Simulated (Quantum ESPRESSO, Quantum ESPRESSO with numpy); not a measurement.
Computed results, one entry a study.

```cif
data_k2se
_symmetry_space_group_name_H-M 'Fm-3m'
_symmetry_Int_Tables_number 225
_cell_length_a 7.4068
_cell_length_b 7.4068
_cell_length_c 7.4068
_cell_angle_alpha 90.000
_cell_angle_beta 90.000
_cell_angle_gamma 90.000
_cell_volume 406.34
loop_
_atom_site_label
_atom_site_type_symbol
_atom_site_symmetry_multiplicity
_atom_site_Wyckoff_symbol
_atom_site_fract_x
_atom_site_fract_y
_atom_site_fract_z
_atom_site_occupancy
K1 K 8 c 0.25000 0.75000 0.75000 1
Se1 Se 4 a 0.00000 0.00000 0.00000 1
_calc_subject 'Band extrema and thermoelectric coefficients of K2Se'
_calc_method 'DFT LDA, scalar-relativistic, plane waves, GBRV ultrasoft pseudopotentials'
_calc_program 'Quantum ESPRESSO 7.5 and Quantum ESPRESSO with numpy post-processing'
_calc_settings_of_one_run 'cutoff 40 Ry, 6×6×6 k-mesh, fixed occupations, SCF threshold 1.00e-11 Ry'
_calc_cost '6 runs, 3.6 min in all on 4 MPI ranks of Arm Neoverse V2, shared host (the runs of this entry)'
_calc_notes 'Semilocal functionals usually give gaps that are too small, and light masses that are too light along with them. Spin–orbit coupling is left out, which can shift and split bands of the heavier elements.'
_calc_gap '2.110 eV, indirect'
_calc_valence_band_maximum 'X'
_calc_conduction_band_minimum 'Γ'
_calc_electron_masses_m '0.301, 0.301, 0.301'
_calc_hole_valleys '3'
_calc_hole_masses_along_100_from_the_top_branch_down_m '4.84, 4.84'
_calc_hole_masses_along_111_from_the_top_branch_down_m '10.1, 1.41'
_calc_seebeck_coefficient_at_300_k_n_type_1e19_cm_minus3_x_y_z '-158, -158, -158 µV/K'
_calc_seebeck_coefficient_at_300_k_p_type_1e19_cm_minus3_x_y_z '683, 683, 683 µV/K'
```

[Launcher and loader lines and one remark on files are left out of these logs.]

[Logs are printed without paths, hosts, clocks, repeated set-up lines and the standing remarks that a program may print on its own settings, such as how far it seeks lower states.]

[Hosts, paths, dates, database ids (printed as entryN), source tags and the programs' standing remarks are cut or masked in the printed files.]
